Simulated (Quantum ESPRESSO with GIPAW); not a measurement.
# Strain and the 75As shielding in AlAs

GIPAW runs (PBEsol, plane-wave PAW from pslibrary 1.0.0 recipes, cutoffs 55 and 330 Ry, one 11×11×11 mesh for all shielding runs; Quantum ESPRESSO with GIPAW, a patched development version; no spin-orbit coupling, no macroscopic shape term) on AlAs, space group F-43m before straining. The cell below is strained equally along all axes, and the atoms keep their fractional coordinates.

```xyz
2
Lattice="0.0000 2.8304 2.8304 2.8304 0.0000 2.8304 2.8304 2.8304 0.0000" Properties=species:S:1:pos:R:3 pbc="T T T"
As    1.4152    1.4152    1.4152
Al    0.0000    0.0000    0.0000
```

The cell is an entry of the Crystallography Open Database.

The bonds are those of As (atom 1; AsAl4). One row is withheld.

```
strain (%)  mean bond (Å)  σ_iso As (ppm)  σ_iso Al (ppm)
      -1.5         2.4144         1574.15          396.14
    -1.125         2.4236               ?               ?
     -0.75         2.4328         1538.81          394.12
         0         2.4512         1500.65          392.05
    +0.375         2.4604         1480.28          390.98
     +0.75         2.4696         1458.93          389.90
      +1.5         2.4880         1412.68          387.64
```

**Task.** Fit σ_iso of As against strain, judge whether a straight line is enough, and predict the withheld row at -1.125 %.

1. With n = 6: Σx = 0.375, Σy = 8965.50, Σx² = 5.7656, Σxy = 252.990.

2. Slope b = (nΣxy − ΣxΣy)/(nΣx² − (Σx)²) = -53.53 ppm per %, intercept a = (Σy − bΣx)/n = 1497.60 ppm.

3. Residuals (run less line), in the order of the table: -3.73, +1.07, +3.05, +2.76, +1.48, -4.63 ppm. They bend in one sense; the largest is 2.9 % of the range of σ, so a quadratic term is needed: σ = 1500.73 − 53.700 x − 3.254 x², with residuals of 0.37 ppm or less.

4. At -1.125 % (inside the fitted range) the line gives 1557.81 ppm and the parabola 1557.03 ppm.

5. The run gives:

```
strain (%)  mean bond (Å)  σ_iso As (ppm)  σ_iso Al (ppm)
    -1.125         2.4236         1556.81          395.14
```

Prediction less run: the line misses by +1.00 ppm, the parabola by +0.22 ppm. By the parabola, a strain of +1 % changes σ of As by -56.95 ppm and one of −1 % by +50.45 ppm; the mean slope is -53.53 ppm per %, or 22 ppm for 0.01 Å of mean bond length. The shift moves the opposite way, scaled by the slope of a reference line. Over the table σ of Al goes from 396.14 to 387.64 ppm. Zero strain is the database's lattice, not this functional's rest cell, and neither cutoff nor mesh was tested for the slopes. The omitted shape term, common to all sites, changes with strain too. This build of gipaw.x prints that it is not audited and that its numbers are no references by themselves.

Measured cost of this study's runs, whether or not they are used above (PBEsol, AlAs, 2 atoms, k-mesh 11×11×11, cutoff 55 Ry), all on 4 MPI ranks of Arm Neoverse V1, shared host:

| program | run | runs | wall time |
| --- | --- | --- | --- |
| Quantum ESPRESSO's pw.x | SCF | 7 | 8.9 to 11 s each |
| Quantum ESPRESSO's gipaw.x | NMR shieldings | 7 | 2.1 to 2.5 min each |

Each time is that of one step. Some steps read the files of earlier runs, which need not all be listed here.

[Banner, clock, file and message-heading lines were taken out of the pw.x and gipaw.x logs.]

[Logs are printed without paths, hosts, clocks, repeated set-up lines and the standing remarks that a program may print on its own settings, such as how far it seeks lower states.]

[Hosts, paths, dates, database ids (printed as entryN), source tags and the programs' standing remarks are cut or masked in the printed files.]

[This study's Quantum ESPRESSO runs used a patched development version (8.0dev).]
